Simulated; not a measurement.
# V_Al in AlN (P6_3mc), charge −3

How does the lattice of AlN (P6_3mc) respond to V_Al at charge −3, and which states lie at the filling edge? The model is a cell of 72 host atoms with 1 Al taken out.

Calculated with an electronic-structure code; plane-wave PAW DFT, r2SCAN; relaxation and single points of a defect supercell at fixed charge in a uniform background.

### Step 1. Set-up

The cell holds 71 atoms: 35 Al and 36 N. Cell: a = 9.320 Å, b = 9.320 Å, c = 9.956 Å, α = 90.0°, β = 90.0°, γ = 120.0°. It derives from AlN (space group P6_3mc). Nearest the centre at fractional (0.444, 0.556, 0.500): N11 at 1.89 Å, N42 at 1.89 Å, N34 at 1.89 Å, N39 at 1.90 Å, Al9 at 3.07 Å, Al40 at 3.07 Å, Al33 at 3.07 Å, Al13 at 3.07 Å. The cell carries charge −3.

Coordinates:

```xyz
71
Lattice="9.3196 0.0000 0.0000 -4.6598 8.0710 0.0000 0.0000 0.0000 9.9565" Properties=species:S:1:pos:R:3 pbc="T T T"
Al    1.5533    0.8968    2.4852
Al    0.0000    1.7936    4.9743
N     1.5533    0.8968    4.3848
N     0.0000    1.7936    1.8957
Al    1.5533    0.8968    7.4634
Al    0.0000    1.7936    9.9525
N     1.5533    0.8968    9.3631
N     0.0000    1.7936    6.8739
Al    0.0000    3.5871    2.4852
Al   -1.5533    4.4839    4.9743
N     0.0000    3.5871    4.3848
N    -1.5533    4.4839    1.8957
Al    0.0000    3.5871    7.4634
Al   -1.5533    4.4839    9.9525
N     0.0000    3.5871    9.3631
N    -1.5533    4.4839    6.8739
Al   -1.5533    6.2774    2.4852
Al   -3.1065    7.1742    4.9743
N    -1.5533    6.2774    4.3848
N    -3.1065    7.1742    1.8957
Al   -1.5533    6.2774    7.4634
Al   -3.1065    7.1742    9.9525
N    -1.5533    6.2774    9.3631
N    -3.1065    7.1742    6.8739
Al    4.6598    0.8968    2.4852
Al    3.1065    1.7936    4.9743
N     4.6598    0.8968    4.3848
N     3.1065    1.7936    1.8957
Al    4.6598    0.8968    7.4634
Al    3.1065    1.7936    9.9525
N     4.6598    0.8968    9.3631
N     3.1065    1.7936    6.8739
Al    3.1065    3.5871    2.4852
N     3.1065    3.5871    4.3848
N     1.5533    4.4839    1.8957
Al    3.1065    3.5871    7.4634
Al    1.5533    4.4839    9.9525
N     3.1065    3.5871    9.3631
N     1.5533    4.4839    6.8739
Al    1.5533    6.2774    2.4852
Al    0.0000    7.1742    4.9743
N     1.5533    6.2774    4.3848
N     0.0000    7.1742    1.8957
Al    1.5533    6.2774    7.4634
Al    0.0000    7.1742    9.9525
N     1.5533    6.2774    9.3631
N     0.0000    7.1742    6.8739
Al    7.7663    0.8968    2.4852
Al    6.2130    1.7936    4.9743
N     7.7663    0.8968    4.3848
N     6.2130    1.7936    1.8957
Al    7.7663    0.8968    7.4634
Al    6.2130    1.7936    9.9525
N     7.7663    0.8968    9.3631
N     6.2130    1.7936    6.8739
Al    6.2130    3.5871    2.4852
Al    4.6598    4.4839    4.9743
N     6.2130    3.5871    4.3848
N     4.6598    4.4839    1.8957
Al    6.2130    3.5871    7.4634
Al    4.6598    4.4839    9.9525
N     6.2130    3.5871    9.3631
N     4.6598    4.4839    6.8739
Al    4.6598    6.2774    2.4852
Al    3.1065    7.1742    4.9743
N     4.6598    6.2774    4.3848
N     3.1065    7.1742    1.8957
Al    4.6598    6.2774    7.4634
Al    3.1065    7.1742    9.9525
N     4.6598    6.2774    9.3631
N     3.1065    7.1742    6.8739
```

The host's dielectric constants go in as inputs: (4.49, 4.49, 4.72) for the electrons alone, (8.15, 8.15, 9.65) with the ions, computed on the host (DFPT, PBEsol, on the r2SCAN cell), and a cell off the functional's own equilibrium shifts the ionic part.

The cell's shortest repeat is 9.3 Å.

### Step 2. Geometry, r2SCAN

Each atom starts 0.05 Å or so off its site in a random direction: a symmetric start keeps its symmetry, and would miss off-centre moves and Jahn–Teller distortions. Forces are taken at one point at (¼, ¼, ¼). The cell holds 3 electrons more than the neutral one, with a uniform background that keeps it neutral on the whole.

qm3.relax/input.yaml

```yaml
crystal:
  lattice:
    - [9.31956554, 9.0e-08, 0.0]
    - [-4.65978284, 8.07098046, 0.0]
    - [0.0, 0.0, 9.95647772]
  atoms:
    - { symbol: Al, position: [0.22222222, 0.11111111, 0.24960167] }
    - { symbol: Al, position: [0.11111111, 0.22222222, 0.49960167] }
    - { symbol: "N", position: [0.22222222, 0.11111111, 0.44039833] }
    - { symbol: "N", position: [0.11111111, 0.22222222, 0.19039833] }
    - { symbol: Al, position: [0.22222222, 0.11111111, 0.74960167] }
    - { symbol: Al, position: [0.11111111, 0.22222222, 0.99960167] }
    - { symbol: "N", position: [0.22222222, 0.11111111, 0.94039833] }
    - { symbol: "N", position: [0.11111111, 0.22222222, 0.69039833] }
    - { symbol: Al, position: [0.22222222, 0.44444444, 0.24960167] }
    - { symbol: Al, position: [0.11111111, 0.55555556, 0.49960167] }
    - { symbol: "N", position: [0.22222222, 0.44444444, 0.44039833] }
    - { symbol: "N", position: [0.11111111, 0.55555556, 0.19039833] }
    - { symbol: Al, position: [0.22222222, 0.44444444, 0.74960167] }
    - { symbol: Al, position: [0.11111111, 0.55555556, 0.99960167] }
    - { symbol: "N", position: [0.22222222, 0.44444444, 0.94039833] }
    - { symbol: "N", position: [0.11111111, 0.55555556, 0.69039833] }
    - { symbol: Al, position: [0.22222222, 0.77777778, 0.24960167] }
    - { symbol: Al, position: [0.11111111, 0.88888889, 0.49960167] }
    - { symbol: "N", position: [0.22222222, 0.77777778, 0.44039833] }
    - { symbol: "N", position: [0.11111111, 0.88888889, 0.19039833] }
    - { symbol: Al, position: [0.22222222, 0.77777778, 0.74960167] }
    - { symbol: Al, position: [0.11111111, 0.88888889, 0.99960167] }
    - { symbol: "N", position: [0.22222222, 0.77777778, 0.94039833] }
    - { symbol: "N", position: [0.11111111, 0.88888889, 0.69039833] }
    - { symbol: Al, position: [0.55555556, 0.11111111, 0.24960167] }
    - { symbol: Al, position: [0.44444444, 0.22222222, 0.49960167] }
    - { symbol: "N", position: [0.55555556, 0.11111111, 0.44039833] }
    - { symbol: "N", position: [0.44444444, 0.22222222, 0.19039833] }
    - { symbol: Al, position: [0.55555556, 0.11111111, 0.74960167] }
    - { symbol: Al, position: [0.44444444, 0.22222222, 0.99960167] }
    - { symbol: "N", position: [0.55555556, 0.11111111, 0.94039833] }
    - { symbol: "N", position: [0.44444444, 0.22222222, 0.69039833] }
    - { symbol: Al, position: [0.55555556, 0.44444444, 0.24960167] }
    - { symbol: "N", position: [0.55555556, 0.44444444, 0.44039833] }
    - { symbol: "N", position: [0.44444444, 0.55555556, 0.19039833] }
    - { symbol: Al, position: [0.55555556, 0.44444444, 0.74960167] }
    - { symbol: Al, position: [0.44444444, 0.55555556, 0.99960167] }
    - { symbol: "N", position: [0.55555556, 0.44444444, 0.94039833] }
    - { symbol: "N", position: [0.44444444, 0.55555556, 0.69039833] }
    - { symbol: Al, position: [0.55555556, 0.77777778, 0.24960167] }
    - { symbol: Al, position: [0.44444444, 0.88888889, 0.49960167] }
    - { symbol: "N", position: [0.55555556, 0.77777778, 0.44039833] }
    - { symbol: "N", position: [0.44444444, 0.88888889, 0.19039833] }
    - { symbol: Al, position: [0.55555556, 0.77777778, 0.74960167] }
    - { symbol: Al, position: [0.44444444, 0.88888889, 0.99960167] }
    - { symbol: "N", position: [0.55555556, 0.77777778, 0.94039833] }
    - { symbol: "N", position: [0.44444444, 0.88888889, 0.69039833] }
    - { symbol: Al, position: [0.88888889, 0.11111111, 0.24960167] }
    - { symbol: Al, position: [0.77777778, 0.22222222, 0.49960167] }
    - { symbol: "N", position: [0.88888889, 0.11111111, 0.44039833] }
    - { symbol: "N", position: [0.77777778, 0.22222222, 0.19039833] }
    - { symbol: Al, position: [0.88888889, 0.11111111, 0.74960167] }
    - { symbol: Al, position: [0.77777778, 0.22222222, 0.99960167] }
    - { symbol: "N", position: [0.88888889, 0.11111111, 0.94039833] }
    - { symbol: "N", position: [0.77777778, 0.22222222, 0.69039833] }
    - { symbol: Al, position: [0.88888889, 0.44444444, 0.24960167] }
    - { symbol: Al, position: [0.77777778, 0.55555556, 0.49960167] }
    - { symbol: "N", position: [0.88888889, 0.44444444, 0.44039833] }
    - { symbol: "N", position: [0.77777778, 0.55555556, 0.19039833] }
    - { symbol: Al, position: [0.88888889, 0.44444444, 0.74960167] }
    - { symbol: Al, position: [0.77777778, 0.55555556, 0.99960167] }
    - { symbol: "N", position: [0.88888889, 0.44444444, 0.94039833] }
    - { symbol: "N", position: [0.77777778, 0.55555556, 0.69039833] }
    - { symbol: Al, position: [0.88888889, 0.77777778, 0.24960167] }
    - { symbol: Al, position: [0.77777778, 0.88888889, 0.49960167] }
    - { symbol: "N", position: [0.88888889, 0.77777778, 0.44039833] }
    - { symbol: "N", position: [0.77777778, 0.88888889, 0.19039833] }
    - { symbol: Al, position: [0.88888889, 0.77777778, 0.74960167] }
    - { symbol: Al, position: [0.77777778, 0.88888889, 0.99960167] }
    - { symbol: "N", position: [0.88888889, 0.77777778, 0.94039833] }
    - { symbol: "N", position: [0.77777778, 0.88888889, 0.69039833] }
  host:
    repeats: [3, 3, 2]
    atoms:
      - { symbol: Al, position: [0.66666667, 0.33333333, 0.49920333] }
      - { symbol: Al, position: [0.33333333, 0.66666667, 0.99920333] }
      - { symbol: "N", position: [0.66666667, 0.33333333, 0.88079667] }
      - { symbol: "N", position: [0.33333333, 0.66666667, 0.38079667] }
total_charge: -3
basis:
  ecutwfc: 500
  xc_grid: 2
hamiltonian:
  xc: r2scan
  pseudopotentials: { kind: paw, paw: { folder: soft_1 } }
kpoints:
  mp_grid: { grid: [1, 1, 1], shift: [0.25, 0.25, 0.25] }
scf:
  occupations: { method: fixed }
  max_iter: 100
output:
  forces: true
  charged_corrections:
    epsilon: [4.49, 4.49, 4.72]
    static_epsilon: [8.15, 8.15, 9.65]
    defect_position: [0.444444, 0.555556, 0.499602]
relax:
  f_tol: 0.02
  max_steps: 80
  random_displacement: { amplitude: 0.05, seed: 5762 }
checkpoint:
  write: "../qm3.relax.run"
  compress: false
  write_wavefunctions: true
  write_every: 100000
```

Command:

```bash
dft run input.yaml --threads 4 --pin off --max-ram 15073MiB --backend cpu --events-out ev --progress --plain --runs-dir out
```

Numbers of over 12 decimals in the logs are rounded to 6 here.

What it wrote:

```text
[... repeated set-up lines and file paths are left out, and long positions are rounded to six places ...]
Engine: dft, aarch64-unknown-linux-gnu
Pseudopotentials: kind: paw
Pseudopotential: Al, paw, valence charge 3, recommended cutoff 500 eV (meta_gga), soft_1/Al.paw
Pseudopotential: N, paw, valence charge 5, recommended cutoff 500 eV (meta_gga), soft_1/N.paw
Functional definition: r2SCAN
  parameter k0 = 0.174
  parameter k1 = 0.065
  parameter a1 = 4.9479
  exchange = r2scan_x(k0 = k0, k1 = k1, a1 = a1)
  correlation = r2scan_c
Crystal: 71 atoms, lattice volume = 748.907 Å³
Basis set: ecut = 500 eV, 18913 PW (Γ), exchange–correlation on 144×144×150 points (8 copies of the dense FFT grid, shifted against one another)
Bands: 215, of which v1, the nominal top of the filled ones, is band 144 counted from 1 (143 counted from 0)
Symmetry: 1 space group operations
k-points: 1
Non-local potential: Al, projectors of the file, l = 0: 2, l = 1: 2, l = 2: 1
Non-local potential: N, projectors of the file, l = 0: 2, l = 1: 2, l = 2: 1
PAW form: soft (Blöchl's): semilocal exchange-correlation on the pseudo side does not see the compensation charge
PAW frozen core: Al, regenerated for the run's functional (the file was generated under x = pbe(κ = 0.804, μ = 0.219515), c = pbe(β = 0.066725))
PAW frozen core: N, regenerated for the run's functional (the file was generated under x = pbe(κ = 0.804, μ = 0.219515), c = pbe(β = 0.066725))
PAW one-centre angular grid: Al, 302 points (default); XC on 160 Gauss nodes
PAW one-centre angular grid: N, 302 points (default); XC on 160 Gauss nodes
Initial density: superposition of atomic densities (chi_scale 0.1, normalization cell, long waves kept (reshape's long-wave potential 0.16 eV rms))
Initial wavefunctions: pseudopotential atomic-orbital guess
Functional: x = r2scan, c = r2scan; τ floored in thin density (d = 2e-4 eV/Å³)
SCF iter   1: F=—  HF=-32876.837344 eV  |F-HF|=—  |Δ(HF+E_count)|=         —  Δρ=1.23e-1  dr2=1.44e2  dr2_τ=1.78e1  ethr=3.10e-3  ⟨swp⟩=5.0  Hψ=695  notcnv=0  defer=64
preconditioner: auto → Resta (q_TF=auto, 2.327 Å⁻¹)  ε∞=3.3  [insulator: Δε(μ)=4.658 eV  Ē_g=15.057 eV  n_scr=156 (ndim 8)  ℏωp=23.0 eV  f_vac=0.000  ε∞_Penn≈3.3]
SCF iter   2: F=—  HF=-32844.363307 eV  |F-HF|=—  |Δ(HF+E_count)|=    3.25e1  Δρ=4.62e-2  dr2=1.08e1  dr2_τ=3.21e0  ethr=3.10e-3  ⟨swp⟩=4.0  Hψ=471  notcnv=0  defer=66
SCF iter   3: F=—  HF=-32847.739082 eV  |F-HF|=—  |Δ(HF+E_count)|=    3.38e0  Δρ=2.32e-2  dr2=2.80e0  dr2_τ=1.64e-1  ethr=3.10e-3  ⟨swp⟩=3.0  Hψ=327  notcnv=0  defer=65
SCF iter   4: F=—  HF=-32848.081492 eV  |F-HF|=—  |Δ(HF+E_count)|=   3.42e-1  Δρ=7.42e-3  dr2=4.95e-1  dr2_τ=7.02e-2  ethr=9.71e-4  ⟨swp⟩=2.0  Hψ=267  notcnv=0  defer=66
SCF iter   5: F=—  HF=-32847.988805 eV  |F-HF|=—  |Δ(HF+E_count)|=   9.27e-2  Δρ=1.46e-3  dr2=1.06e-2  dr2_τ=1.20e-3  ethr=1.72e-4  ⟨swp⟩=2.0  Hψ=337  notcnv=0  defer=69
SCF iter   6: F=—  HF=-32847.990311 eV  |F-HF|=—  |Δ(HF+E_count)|=   1.51e-3  Δρ=4.16e-4  dr2=1.55e-3  dr2_τ=1.07e-4  ethr=3.67e-6  ⟨swp⟩=2.0  Hψ=266  notcnv=0  defer=69
SCF iter   7: F=—  HF=-32847.989741 eV  |F-HF|=—  |Δ(HF+E_count)|=   5.70e-4  Δρ=1.49e-4  dr2=1.74e-4  dr2_τ=2.09e-5  ethr=5.37e-7  ⟨swp⟩=2.0  Hψ=279  notcnv=0  defer=69
SCF iter   8: F=-32847.989720 eV  HF=-32847.989722 eV  |F-HF|=1.95e-6  |Δ(HF+E_count)|=   1.96e-5  Δρ=3.16e-5  dr2=6.55e-6  dr2_τ=7.48e-7  ethr=3.47e-9  ⟨swp⟩=3.0  Hψ=792  notcnv=0
SCF 1 converged in 8 iterations: F = -32847.989720 eV  dr2 = 6.55e-6
  greatest PAW one-centre occupation: 0.808 electrons in one spin orbital (limit 2), on the N atom at site 38 (counted from 0), in its partial waves of l = 0
relax step   1: F+E_penalty+E_count = -32847.98971988 eV  Δ(F+E_penalty+E_count) = +0.000e0 eV  max|allowed force component| = 3.795e0 eV/Å  Δτ_max = 0.0000 Å  (8 SCF iters, dr2 threshold 1.00e-5 eV, accepted)
[... the SCF cycles and remarks between the steps are left out from here to the last step ...]
relax step   2: F+E_penalty+E_count = -32851.56815107 eV  Δ(F+E_penalty+E_count) = -3.578e0 eV  max|allowed force component| = 1.626e0 eV/Å  Δτ_max = 0.1538 Å  (6 SCF iters, dr2 threshold 1.00e-4 eV, accepted)
relax step   3: F+E_penalty+E_count = -32852.63310872 eV  Δ(F+E_penalty+E_count) = -1.065e0 eV  max|allowed force component| = 2.260e-1 eV/Å  Δτ_max = 0.1410 Å  (6 SCF iters, dr2 threshold 1.00e-4 eV, accepted)
relax step   4: F+E_penalty+E_count = -32852.64457138 eV  Δ(F+E_penalty+E_count) = -1.146e-2 eV  max|allowed force component| = 1.140e-1 eV/Å  Δτ_max = 0.0405 Å  (5 SCF iters, dr2 threshold 3.19e-6 eV, accepted)
relax step   5: F+E_penalty+E_count = -32852.64425494 eV  Δ(F+E_penalty+E_count) = +3.164e-4 eV  max|allowed force component| = 7.777e-2 eV/Å  Δτ_max = 0.0244 Å  (6 SCF iters, dr2 threshold 8.13e-7 eV, rejected (line search))
relax step   6: F+E_penalty+E_count = -32852.64669202 eV  Δ(F+E_penalty+E_count) = -2.121e-3 eV  max|allowed force component| = 3.782e-2 eV/Å  Δτ_max = 0.0119 Å  (6 SCF iters, accepted)
SCF iter   1: F=—  HF=-32852.647824 eV  |F-HF|=—  |Δ(HF+E_count)|=         —  Δρ=3.11e-4  dr2=8.48e-4  dr2_τ=4.36e-3  ethr=3.92e-6  ⟨swp⟩=5.0  Hψ=418  notcnv=0  defer=69
SCF iter   2: F=—  HF=-32852.647711 eV  |F-HF|=—  |Δ(HF+E_count)|=   1.13e-4  Δρ=1.81e-4  dr2=2.62e-4  dr2_τ=7.05e-6  ethr=2.94e-7  ⟨swp⟩=2.0  Hψ=335  notcnv=0  defer=69
SCF iter   3: F=—  HF=-32852.647650 eV  |F-HF|=—  |Δ(HF+E_count)|=   6.11e-5  Δρ=7.02e-5  dr2=3.46e-5  dr2_τ=7.83e-6  ethr=9.10e-8  ⟨swp⟩=2.0  Hψ=262  notcnv=0  defer=65
SCF iter   4: F=—  HF=-32852.647115 eV  |F-HF|=—  |Δ(HF+E_count)|=   5.35e-4  Δρ=1.92e-5  dr2=1.67e-6  dr2_τ=9.12e-8  ethr=1.20e-8  ⟨swp⟩=2.0  Hψ=268  notcnv=0  defer=65
SCF iter   5: F=—  HF=-32852.647116 eV  |F-HF|=—  |Δ(HF+E_count)|=   1.22e-6  Δρ=4.97e-6  dr2=2.70e-7  dr2_τ=2.46e-8  ethr=5.81e-10  ⟨swp⟩=3.0  Hψ=294  notcnv=0  defer=65
SCF iter   6: F=-32852.647116 eV  HF=-32852.647116 eV  |F-HF|=5.94e-9  |Δ(HF+E_count)|=   5.40e-8  Δρ=1.33e-6  dr2=1.39e-8  dr2_τ=1.64e-9  ethr=3.47e-11  ⟨swp⟩=4.0  Hψ=619  notcnv=0
SCF 7 converged in 6 iterations: F = -32852.647116 eV  dr2 = 1.39e-8
relax step   7: F+E_penalty+E_count = -32852.64711577 eV  Δ(F+E_penalty+E_count) = -4.237e-4 eV  max|allowed force component| = 1.108e-2 eV/Å  Δτ_max = 0.0119 Å  (6 SCF iters, accepted)
NSCF: frozen V_eff on 1 k-points
the band table was solved once a step of the walk had ended and its energy, with any forces and stress, was formed, with the checks that follow a solve (1212 applications of the Hamiltonian). They found nothing against the state; [...]
iter 1 solved again at ethr=4.86e-12 eV; its pass at ethr=3.10e-3 eV (dr2=1.40e-8 eV) is discarded
SCF iter   1: F=—  HF=-32852.647116 eV  |F-HF|=—  |Δ(HF+E_count)|=         —  Δρ=1.33e-6  dr2=1.39e-8  dr2_τ=1.64e-9  ethr=4.86e-12  ⟨swp⟩=1.0  Hψ=600  notcnv=0
SCF iter   2: F=-32852.647116 eV  HF=-32852.647116 eV  |F-HF|=6.04e-10  |Δ(HF+E_count)|=   1.34e-9  Δρ=5.28e-7  dr2=2.33e-9  dr2_τ=2.79e-10  ethr=4.81e-12  ⟨swp⟩=3.0  Hψ=432  notcnv=0
SCF 8 converged in 2 iterations: F = -32852.647116 eV  dr2 = 2.33e-9
NSCF: frozen V_eff on 1 k-points
the band table was solved once a step of the walk had ended and its energy, with any forces and stress, was formed, with the checks that follow a solve (804 applications of the Hamiltonian). They found nothing against the state; [...]
SCF converged after 2 iterations
Free energy (F): -32852.647116 eV
Harris-Foulkes:  -32852.647116 eV  (|F-HF|=6.04e-10)
Internal energy: -32852.647116 eV  (E = F + TS)
E sigma→0 (E₀):  -32852.647116 eV
Fermi energy:    8.075703 eV
--- Per-component energies (eV) ---
  E_band       = 352.193905
  E_kinetic    = 5695.954784
  E_local      = -7777.234334  (includes V_loc(G=0)·N_el)
  E_nonlocal   = 1570.111573
  E_hartree    = 2886.772410
  E_xc         = -3458.401314
  E_vxc        = -4250.784450  (∫ρ·V_xc dr)
  E_paw        = -21308.581998  (= ΣΔE_a)
  E_vpaw       = -886.974846  (= ΣTr[D̂ρ^β])
  E_aug_tail   = 0.000415  (compensation charges beyond the density's cutoff)
  E_vtau       = 227.576179  (kinetic-family band-sum trace: ∫τ·v_τ [+ j·A + Jᵃ·Aᵃ] dr)
  E_ewald      = -10458.100535
  E_core_change = -3.168116  (= ΣΔE_core)
  E_smearing   = -0.000000  (= −TS)
  E_closure    = 0.000000  (closes the sum)
  E_deformation_potential = -50.726667  (in the stress; not in F)
  Σ components = -32852.647116   (vs F -32852.647116, Δ=0.00e0)
--- Forces (eV/Å), atoms counted from 1 ---
  atom   1  Al    -0.00420124    -0.00201441    -0.00249855
  atom   2  Al     0.00350852     0.00109055    -0.00169788
  [... 6 atoms left out ...]
  atom   9  Al    -0.00429948    -0.00123014     0.00118292
  [... 1 atom left out ...]
  atom  11  N     -0.00305530    -0.00022590    -0.00079252
  [... 1 atom left out ...]
  atom  13  Al    -0.00635603    -0.00216520    -0.00141524
  [... 19 atoms left out ...]
  atom  33  Al    -0.00272693    -0.00069482     0.00047964
  atom  34  N     -0.00819194     0.00190377    -0.00369773
  [... 1 atom left out ...]
  atom  36  Al    -0.00334991    -0.00188756    -0.00063600
  [... 2 atoms left out ...]
  atom  39  N      0.01082341     0.00154939     0.00089650
  atom  40  Al    -0.00335358    -0.00003397     0.00103110
  [... 1 atom left out ...]
  atom  42  N     -0.00383104    -0.00412449    -0.00270734
  [... 1 atom left out ...]
  atom  44  Al    -0.00510489     0.00090909    -0.00090830
  [... 27 atoms left out ...]
  max |Σ_I F_I| component: 5.18e-2 eV/Å
--- Charged-cell corrections in eV (Makov–Payne, q = -3.000 e, ε = [8.150, 8.150, 9.650]) ---
  F (periodic)     = -32852.647116  (uncorrected; the corrections below are reported, never added to it)
  E_corr1          = +2.364997  (monopole, q²α_M/2ε̄L, of the cell on which ε is isotropic)
  F Makov-Payne    = -32850.282118  (F + E_corr1; no measured alignment; for a localised charge, not one spread in a band: unchecked)
  no potential alignment in this run, which stands beside a crystal: run the host's input off dft write-host-input, and read the two finished runs by dft place-levels (neither reads a slab, a wire or a sheet, whose cell leaves a vacuum)
--- Band table (eV) ---
  k-point 0: bands = ["-9.1690", "-8.8932", "-8.7245", "-8.6580", [... 207 left out ...] "17.5762", "17.6741", "17.7421", "17.8524"]
--- Relaxed structure (7 steps of the walk, 6 accepted, 0 SCFs on fresh bases) ---
  F+E_penalty+E_count = -32852.64711577 eV   max|allowed force component| = 1.108e-2 eV/Å
  atoms:
    - { symbol: Al, position: [0.221801, 0.111837, 0.251467] }
    - { symbol: Al, position: [0.113897, 0.228108, 0.498809] }
    [... 6 atoms left out ...]
    - { symbol: Al, position: [0.224606, 0.446011, 0.254956] }
    [... 1 atom left out ...]
    - { symbol: N, position: [0.200436, 0.434031, 0.434626] }
    [... 1 atom left out ...]
    - { symbol: Al, position: [0.224469, 0.445956, 0.747933] }
    [... 19 atoms left out ...]
    - { symbol: Al, position: [0.553071, 0.445877, 0.254931] }
    - { symbol: N, position: [0.564508, 0.434487, 0.434703] }
    [... 1 atom left out ...]
    - { symbol: Al, position: [0.553074, 0.445887, 0.747902] }
    [... 2 atoms left out ...]
    - { symbol: N, position: [0.443609, 0.555262, 0.721265] }
    - { symbol: Al, position: [0.552949, 0.774346, 0.254955] }
    [... 1 atom left out ...]
    - { symbol: N, position: [0.565003, 0.798637, 0.434610] }
    [... 1 atom left out ...]
    - { symbol: Al, position: [0.552990, 0.774456, 0.747911] }
    [... 27 atoms left out ...]
```

Wall time 82 s (4 threads of Arm Neoverse V2, shared host); peak memory 1.6 GiB; 5 min of CPU time.

[end of part 1 of 2]

[Logs are printed without paths, hosts, clocks, repeated set-up lines and the standing remarks that a program may print on its own settings, such as how far it seeks lower states.]

[Hosts, paths, dates, database ids (printed as entryN), source tags and the programs' standing remarks are cut or masked in the printed files.]

[A defect's name tells the site on which it was built; relaxed atoms can leave that site.]

[For some hosts the program warned that the k-mesh of the response run may be too coarse for force constants and the static dielectric constant; such warnings are not shown here.]
